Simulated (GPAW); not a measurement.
Consider BaP2Ru2 (I4/mmm).

```
Ba Ru P
1.0
    -2.01837    2.01837    6.15465
     2.01837   -2.01837    6.15465
     2.01837    2.01837   -6.15465
Ba Ru P
1 2 2
Direct
  0.00000 0.00000 0.00000
  0.25000 0.75000 0.50000
  0.75000 0.25000 0.50000
  0.34177 0.34177 0.00000
  0.65823 0.65823 0.00000
```

Absorber: atom 2, with 4 P at 2.31 Å and 4 Ru at 2.85 Å (8-fold, site symmetry -4m2). Method: GPAW, LDA, excited-electron core hole (neutral cell), 20-atom cell with 6.8 Å between holes, 4×4×4 k points, dipole transitions, Gaussian full width 2 eV up to 4 eV, rising linearly to 3.5 eV at 25 eV.

**Question.** Where do the maxima of the Ru L₃ edge fall?

Main maxima up to 30 eV above the zero (height): 1.2 eV (2.60), 8.6 eV (0.94) and 18.8 eV (0.66). At an L edge the dipole rule selects empty d (and weakly s) states on the absorber, and the strong line at the onset measures the empty part of its d band. 

The Ru L₃ spectrum (energy from the lowest empty level; intensity scaled to a mean of 1 over the first 20 eV; polarised curves are means over the symmetry-equivalent atoms):

```csv
E (eV),isotropic,ε ⊥ c,ε ∥ c
-2.0,0.01,0.02,0.01
-1.0,0.24,0.27,0.18
0.0,1.32,1.51,0.94
1.0,2.56,2.84,2.02
2.0,2.05,2.11,1.95
3.0,1.43,1.40,1.51
4.0,1.38,1.40,1.35
5.0,1.18,1.25,1.03
6.0,0.89,0.93,0.80
7.0,0.84,0.84,0.83
8.0,0.91,0.90,0.95
9.0,0.93,0.91,0.97
10.0,0.85,0.83,0.89
11.0,0.75,0.74,0.78
12.0,0.74,0.73,0.75
13.0,0.71,0.70,0.73
14.0,0.63,0.62,0.65
15.0,0.56,0.56,0.56
16.0,0.56,0.57,0.54
17.0,0.60,0.61,0.57
18.0,0.64,0.66,0.61
19.0,0.66,0.67,0.64
20.0,0.64,0.65,0.63
21.0,0.62,0.62,0.63
22.0,0.61,0.60,0.64
23.0,0.62,0.60,0.64
24.0,0.62,0.61,0.64
25.0,0.60,0.59,0.63
26.0,0.59,0.58,0.61
27.0,0.58,0.57,0.60
28.0,0.59,0.58,0.60
29.0,0.58,0.58,0.59
30.0,0.56,0.56,0.58
31.0,0.54,0.53,0.55
32.0,0.52,0.51,0.54
```

Only the L₃ part is meant: spin–orbit coupling of the core level isn't computed and the L₂ copy isn't added. The script folds with a Gaussian, whereas the core hole's own line is a Lorentzian, so the onset is too steep and the first peak too high. Lifetime broadening is put in by hand, and intensities beyond about 20 eV depend on it and on the partial waves; weight that the partial waves miss at high energy is lost. The structure is a computed Materials Project entry and may be a hypothetical form.

Wall times of the underlying runs (GPAW, LDA, BaP2Ru2, cutoff 430 eV), all on 4 MPI ranks of Arm Neoverse V2, shared host:

| run | atoms | k-mesh | spectrum's k-mesh | empty bands | core hole | wall time |
| --- | --- | --- | --- | --- | --- | --- |
| SCF | 5 | 9×9×9 | – | – | – | 71 s |
| core-level spectrum | 20 | 4×3×3 | 4×4×4 | 281 | XCH | 25 min |

[Banner, clock and machine lines of the logs are left out without a mark of their own.]

[Logs are printed without paths, hosts, clocks, repeated set-up lines and the standing remarks that a program may print on its own settings, such as how far it seeks lower states.]

[Hosts, paths, dates, database ids (printed as entryN), source tags and the programs' standing remarks are cut or masked in the printed files.]

[Lists of maxima count a maximum above −3 eV only where it reaches 4 % of the highest in the window and stands out from its surroundings by 2 % of it (1.5 % where it reaches 55 %); shoulders and weaker maxima are passed over, and of the rest the first, up to two pre-edge ones and the few strongest are named.]
